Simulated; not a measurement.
# Formation energy and levels of the hydrogen on a lattice site H_C in SiC (P6_3mc), part 2 of 3

Aim: at which Fermi levels does H_C in SiC (P6_3mc) change its charge? The model is a cell of 108 host atoms with 1 C taken out and 1 H put in.

Place-levels on r2SCAN runs: charge-transition levels and formation energies with image-charge correction and potential alignment at the atomic sites; PAW set soft_1.

So far: Starting point; What was run first.

## (3) place-levels, r2SCAN

A charged cell interacts with its images and the background, and its potential has another zero than the host's. place-levels removes the first by a point-charge model, screened by the static dielectric constant since the ions have relaxed around the charge, and the second by comparing potentials at atoms far from the defect.

The host is a run of the defect-free crystal in the same cutoffs, grids and k-points, so that basis and sampling errors cancel in part in the differences. The host is run in a cell of 12 atoms on a matching mesh. Its band edges are searched through the zone by a band path, so the gap is smaller than, or equal to, that on the mesh. Chemical potentials are energies per atom of C (diamond) and H (H2 molecule), run with the same functional and cutoff. Carbon is taken as diamond, which semilocal functionals can put about 0.1 eV an atom over graphite.

Input file levels.point.yaml:

```yaml
host:
  run: host.point.run
states: [qm1.point.run, q0_M1.point.run, qp1.point.run, qp2_M1.point.run, qp3.point.run, qp4_M1.point.run, qm1_M2.point.run]
geometry_from:
  qm1.point.run: qm1.relax_smeared.run
  q0_M1.point.run: q0_M1.relax.run
  qp1.point.run: qp1.relax.run
  qp2_M1.point.run: qp2_M1.relax.run
  qp3.point.run: qp3.relax.run
  qp4_M1.point.run: qp4_M1.relax.run
  qm1_M2.point.run: qm1_M2.relax.run
  host.point.run: host.relax.run
chemical_potentials:
  C:
    energy: -251.553391
    dataset: "<sha256 of the dataset>"
  H:
    energy: -15.945394
    dataset: "<sha256 of the dataset>"
epsilon: [7.09, 7.09, 7.35]
static_epsilon: [10.43, 10.43, 10.95]
vertical:
  - { from: qm1.point.run, to: qm1.point_neutral.run }
  - { from: qp1.point.run, to: qp1.point_neutral.run }
  - { from: qp2_M1.point.run, to: qp2_M1.point_neutral.run }
  - { from: qp3.point.run, to: qp3.point_neutral.run }
  - { from: qp4_M1.point.run, to: qp4_M1.point_neutral.run }
  - { from: qm1_M2.point.run, to: qm1_M2.point_neutral.run }
```

Run with:

```console
dft place-levels levels.point.yaml -- --threads 4 --pin off --max-ram 15073MiB
```

The log of the run:

```text
[... repeated set-up lines and file paths are left out, and long positions are rounded to six places ...]
(+4/+3) 0.004 eV beneath the valence edge (-0.626 eV without the band-filling correction), in the valence band
(+3/+2) 0.475 eV above the valence edge, 1.894 eV under the conduction edge; not on the lower envelope
(+2/+1) 0.329 eV above the valence edge, 2.039 eV under the conduction edge; not on the lower envelope
(+1/0) 1.517 eV above the valence edge, 0.851 eV under the conduction edge
(0/-1) 2.225 eV above the valence edge, 0.143 eV under the conduction edge
(+3/+1) 0.402 eV above the valence edge, 1.966 eV under the conduction edge: charges between them are lowest nowhere
formation energy of charge +4: +2.769 eV with the Fermi level at the valence edge
formation energy of charge +3: +2.765 eV with the Fermi level at the valence edge
formation energy of charge +2: +3.240 eV with the Fermi level at the valence edge
formation energy of charge +1: +3.569 eV with the Fermi level at the valence edge
formation energy of charge 0: +5.086 eV with the Fermi level at the valence edge
formation energy of charge -1: +7.311 eV with the Fermi level at the valence edge
vertical -1 to 0: no energy, since no alignment is typed
  the change from vertical[0].from (qm1.point.run) to vertical[0].to (qm1.point_neutral.run): by its potential at epsilon [7.09, 7.09, 7.35] it stands at 0.536 0.459 0.547, with an rms radius of about 2.4 Å (1.3 1.2 1.6 Å across the planes of the cell's [...]
vertical +1 to 0: no energy, since no alignment is typed
  the change from vertical[1].from (qp1.point.run) to vertical[1].to (qp1.point_neutral.run): by its potential at epsilon [7.09, 7.09, 7.35] it stands at 0.489 0.435 0.578, with an rms radius of about 2.6 Å (1.4 0.9 2.0 Å across the planes of the cell's [...]
vertical +2 to 0: no energy, since no alignment is typed
  the change from vertical[2].from (qp2_M1.point.run) to vertical[2].to (qp2_M1.point_neutral.run): by its potential at epsilon [7.09, 7.09, 7.35] it stands at 0.541 0.419 0.560, with an rms radius of about 2.6 Å (1.3 1.3 1.8 Å across the planes of the cell's [...]
vertical +3 to 0: no energy, since no alignment is typed
  the change from vertical[3].from (qp3.point.run) to vertical[3].to (qp3.point_neutral.run): by its potential at epsilon [7.09, 7.09, 7.35] it stands at 0.541 0.459 0.545, with an rms radius of about 3.4 Å (1.7 1.7 2.4 Å across the planes of the cell's [...]
vertical +4 to 0: no energy, since no alignment is typed
  the change from vertical[4].from (qp4_M1.point.run) to vertical[4].to (qp4_M1.point_neutral.run): by its potential at epsilon [7.09, 7.09, 7.35] it stands at 0.541 0.457 0.551, with an rms radius of about 4.2 Å (1.9 1.9 3.2 Å across the planes of the cell's [...]
vertical -1 to 0: no energy, since no alignment is typed
  the change from vertical[5].from (qm1_M2.point.run) to vertical[5].to (qm1_M2.point_neutral.run): by its potential at epsilon [7.09, 7.09, 7.35] it stands at 0.566 0.493 0.544, with an rms radius of about 2.6 Å (0.9 1.5 1.9 Å across the planes of the cell's [...]
  edges by r2scan, gap 2.368 eV; the host is sampled to repeats of 18.47 Å
  the defect's cells are sampled to repeats of 18.47 Å, like sampling
  charge +4: -47930.6707 eV with its correction of +1.557 eV, at epsilon [10.43, 10.43, 10.95], aligned at sites: -0.2768 eV, mean over 69 atomic sites at or beyond 4.62 Å from the host's site at [0.5553, 0.4447, 0.5416] by the defect at [0.5556, 0.4444, [...]
  states[5] (qp4_M1.point.run): levels filled in part (TS 0.002 eV): its energy is of no whole electron's
  charge +3: -47921.8624 eV with its correction of +1.111 eV, at epsilon [10.43, 10.43, 10.95], aligned at sites: -0.1291 eV, mean over 69 atomic sites at or beyond 4.62 Å from the host's site at [0.5553, 0.4447, 0.5416] by the defect at [0.5556, 0.4444, [...]
  charge +2: -47911.9533 eV with its correction of +0.501 eV, at epsilon [10.43, 10.43, 10.95], aligned at sites: -0.0824 eV, mean over 69 atomic sites at or beyond 4.62 Å from the host's site at [0.5553, 0.4447, 0.5416] by the defect at [0.5556, 0.4444, [...]
  charge +1: -47902.1896 eV with its correction of +0.098 eV, at epsilon [10.43, 10.43, 10.95], aligned at sites: -0.0687 eV, mean over 69 atomic sites at or beyond 4.62 Å from the host's site at [0.5553, 0.4447, 0.5416] by the defect at [0.5556, 0.4444, [...]
  charge 0: +0.000 eV for its dipole among its images, +0.014 omitted
  charge -1: -47879.5792 eV with its correction of +0.230 eV, at epsilon [10.43, 10.43, 10.95], aligned at sites: -0.0631 eV, mean over 69 atomic sites at or beyond 4.62 Å from the host's site at [0.5553, 0.4447, 0.5416] by the defect at [0.5556, 0.4444, [...]
  charge -1: states[6] (qm1_M2.point.run) stands 0.133 eV higher, with a moment of 2.00 μB against 0.00
  of states[5] (qp4_M1.point.run): it parts from the run at its places by a charge that spreads by about 1.9 Å along one vector (1.4 Å or more is wide), by its potential at epsilon [7.09, 7.09, 7.35], taken for that of held ions (one typed too small widens [...]
  of states[4] (qp3.point.run): it parts from the run at its places by a charge that spreads by about 1.7 Å along one vector (1.4 Å or more is wide), by its potential at epsilon [7.09, 7.09, 7.35], taken for that of held ions (one typed too small widens it), [...]
  of states[3] (qp2_M1.point.run): it parts from the run that its charge is read beside by 2 carriers, of which the mean alone is read, by its potential at epsilon [7.09, 7.09, 7.35], taken for that of held ions (one typed too small widens it): that is [...]
  of states[1] (q0_M1.point.run): its sublattices stand up to 0.0367 Å off the host's, which by the two runs' forces adds about +0.02 eV to its energy against the host's, and moves the band edges: relax the crystal first, and build the cells on it; [...]
  of states[0] (qm1.point.run): its sublattices stand up to 0.0283 Å off the host's, which by the two runs' forces adds about -0.01 eV to its energy against the host's, and moves the band edges: relax the crystal first, and build the cells on it
  of states[6] (qm1_M2.point.run): it parts from the run at its places by a charge that spreads by about 1.5 Å along one vector (1.4 Å or more is wide), by its potential at epsilon [7.09, 7.09, 7.35], taken for that of held ions (one typed too small widens [...]
  of vertical[0].from (qm1.point.run): its sublattices stand up to 0.0283 Å off the host's, which by the two runs' forces adds about -0.01 eV to its energy against the host's, and moves the band edges: relax the crystal first, and build the cells on it
  of vertical[0].to (qm1.point_neutral.run): stability_check_not_made
  of vertical[1].to (qp1.point_neutral.run): stability_check_not_made
  of vertical[2].from (qp2_M1.point.run): stability_check_not_made; [...]
  of vertical[2].to (qp2_M1.point_neutral.run): stability_check_not_made
  of vertical[3].from (qp3.point.run): it parts from the run at its places by a charge that spreads by about 1.7 Å along one vector (1.4 Å or more is wide), by its potential at epsilon [7.09, 7.09, 7.35], taken for that of held ions (one typed too small [...]
  vertical[3].to (qp3.point_neutral.run): levels filled in part (TS 0.005 eV): its energy is of no whole electron's
  of vertical[3].to (qp3.point_neutral.run): its moments are held at its close (magnetization.spin_locking), by a field of 0.014 eV a Bohr magneton, and its energy and levels are of the state that this holds: a run that lets them go can end lower; [...]
  vertical[4].from (qp4_M1.point.run): levels filled in part (TS 0.002 eV): its energy is of no whole electron's
  of vertical[4].from (qp4_M1.point.run): its sublattices stand up to 0.0232 Å off the host's, which by the two runs' forces adds about +0.02 eV to its energy against the host's, and moves the band edges: relax the crystal first, and build the cells on it; [...]
  of vertical[4].to (qp4_M1.point_neutral.run): stability_check_not_made
  of vertical[5].from (qm1_M2.point.run): stability_check_not_made; [...]
  of vertical[5].to (qm1_M2.point_neutral.run): stability_check_not_made
```

The job ended after 1 s (4 threads of Arm Neoverse V2, shared host).

Under r2SCAN the gap is 2.37 eV, (+4/+3) 0.00 (with band filling), (+3/+2) 0.47, (+2/+1) 0.33, (+1/0) 1.52, (0/−1) 2.22 eV; the steps are inverted, so the lowest state changes at (+3/+1) 0.40 eV.

Levels between the charges placed, in eV above the valence top:

|  | gap (eV) | (+4/+3) | (+3/+2) | (+2/+1) | (+1/0) | (0/−1) |
| --- | --- | --- | --- | --- | --- | --- |
| r2SCAN | 2.37 | 0.00 | 0.47 | 0.33 | 1.52 | 2.22 |

Corrections by state:

```
charge  moment (μB)  image terms and alignment (eV)  band filling (eV)                                  ε used  over the lowest of its charge, as the program ranks them, band filling apart (eV)
    +4          1.0                           1.557             -0.622  principal values (10.43, 10.43, 10.95)                                                                              0.000
    +3          0.0                           1.111                  -  principal values (10.43, 10.43, 10.95)                                                                              0.000
    +2          1.0                           0.501                  -  principal values (10.43, 10.43, 10.95)                                                                              0.000
    +1          0.0                           0.098                  -  principal values (10.43, 10.43, 10.95)                                                                              0.000
     0          1.0                           0.000                  -                                       -                                                                              0.000
    −1          0.0                           0.230                  -  principal values (10.43, 10.43, 10.95)                                                                              0.000
    −1          2.0                           0.220                  -  principal values (10.43, 10.43, 10.95)                                                                              0.133
```

The charged structures listed were also run neutral, and place-levels reads from each pair, by the potential or the spins, how wide the charge is by which they differ; that can be the carrier of either run.

```
charge  rms radius (Å)  spread where it is widest against the cell (Å)  wide from (Å)  reading
    +4             4.2                                            1.93           1.39     wide
    +3             3.4                                            1.71           1.39     wide
    +2             2.6                                            1.34           1.39   narrow
    +1             2.6                                            1.37           1.39   narrow
    −1             2.4                                            1.29           1.39   narrow
```

The neutral runs of these pairs need not share the spin of the lowest neutral state, and very wide values only mean spread over the cell.

From the program's caveats on the states, each cut to its opening words:

- charge +4 (1 μB): it parts from the run at its places by a charge that spreads by about 1.9 Å along one vector (1.4 Å or more is wide), by its potential at epsilon [7.09, 7.09, [...]
- charge +4 (1 μB): a band-filling correction moves a carrier to the host's band edge, which changes its energy by -0.622 eV
- charge +4 (1 μB): its alignment with the host at atomic sites is doubtful: the mean over the far sites moves by +0.1581 eV from their farther parts to their nearer, more than [...]
- charge +4 (1 μB): its sublattices stand up to 0.0232 Å off the host's, which by the two runs' forces adds about +0.02 eV to its energy against the host's, and moves the band [...]
- charge +4 (1 μB): its moments are held at its close (magnetization.spin_locking), by a field of 0.080 eV a Bohr magneton, and its energy and levels are of the state that this [...]
- charge +4 (1 μB), +2 (1 μB), 0 (1 μB), −1 (2 μB): flagged: stability check not made
- charge +3: it parts from the run at its places by a charge that spreads by about 1.7 Å along one vector (1.4 Å or more is wide), by its potential at epsilon [7.09, 7.09, [...]
- charge +2 (1 μB): it parts from the run that its charge is read beside by 2 carriers, of which the mean alone is read, by its potential at epsilon [7.09, 7.09, 7.35], taken for [...]
- charge +2 (1 μB): the far atoms show a dipole or second moment of the defect's charge, for which the correction takes or leaves out 0.063 eV: further moments aren't read, and [...]
- charge 0 (1 μB): its sublattices stand up to 0.0367 Å off the host's, which by the two runs' forces adds about +0.02 eV to its energy against the host's, and moves the band [...]
- charge −1: its sublattices stand up to 0.0283 Å off the host's, which by the two runs' forces adds about -0.01 eV to its energy against the host's, and moves the band [...]
- charge −1 (2 μB): it parts from the run at its places by a charge that spreads by about 1.5 Å along one vector (1.4 Å or more is wide), by its potential at epsilon [7.09, 7.09, [...]

The host's formation energy from the elements is -0.356 eV per atom; it sets how far the chemical potentials can move.

Limit set by the element alone; other compounds of these elements are not counted. Chemical potentials from the elements' reference states: C 0.00 eV, Si -0.71 eV, H 0.00 eV. Formation energy by charge state (C-rich; gap 2.37 eV):

```
charge  at valence top (eV)  at conduction bottom (eV)  correction included (eV)
    +4                 2.77                      12.24                      0.94
    +3                 2.77                       9.87                      1.11
    +2                 3.24                       7.98                      0.50
    +1                 3.57                       5.94                      0.10
     0                 5.09                       5.09                      0.00
    −1                 7.31                       4.94                      0.23
```

```
Fermi level (eV)  lowest formation energy (eV)
            0.00                          2.77
            0.22                          3.41
            0.43                          4.00
            0.65                          4.21
            0.86                          4.43
            1.08                          4.65
            1.29                          4.86
            1.51                          5.08
            1.72                          5.09
            1.94                          5.09
            2.15                          5.09
            2.37                          4.94
```

Limit set by the element alone; other compounds of these elements are not counted. Chemical potentials from the elements' reference states: Si 0.00 eV, C -0.71 eV, H 0.00 eV. Formation energy by charge state (Si-rich; gap 2.37 eV):

| charge | at valence top (eV) | at conduction bottom (eV) | correction included (eV) |
| --- | --- | --- | --- |
| +4 | 2.06 | 11.53 | 0.94 |
| +3 | 2.05 | 9.16 | 1.11 |
| +2 | 2.53 | 7.26 | 0.50 |
| +1 | 2.86 | 5.22 | 0.10 |
| 0 | 4.37 | 4.37 | 0.00 |
| −1 | 6.60 | 4.23 | 0.23 |

| Fermi level (eV) | lowest formation energy (eV) |
| --- | --- |
| 0.00 | 2.05 |
| 0.22 | 2.70 |
| 0.43 | 3.29 |
| 0.65 | 3.50 |
| 0.86 | 3.72 |
| 1.08 | 3.93 |
| 1.29 | 4.15 |
| 1.51 | 4.36 |
| 1.72 | 4.37 |
| 1.94 | 4.37 |
| 2.15 | 4.37 |
| 2.37 | 4.23 |

(Part 2 of 3 ends here.)

[Logs are printed without paths, hosts, clocks, repeated set-up lines and the standing remarks that a program may print on its own settings, such as how far it seeks lower states.]

[Hosts, paths, dates, database ids (printed as entryN), source tags and the programs' standing remarks are cut or masked in the printed files.]

[Where a table of states has a column of steps, it counts the stored structures, which are thinned; the runs took as many ionic steps or more.]

[A defect's name tells the site on which it was built; relaxed atoms can leave that site.]

[For some hosts the program warned that the k-mesh of the response run may be too coarse for force constants and the static dielectric constant; such warnings are not shown here.]
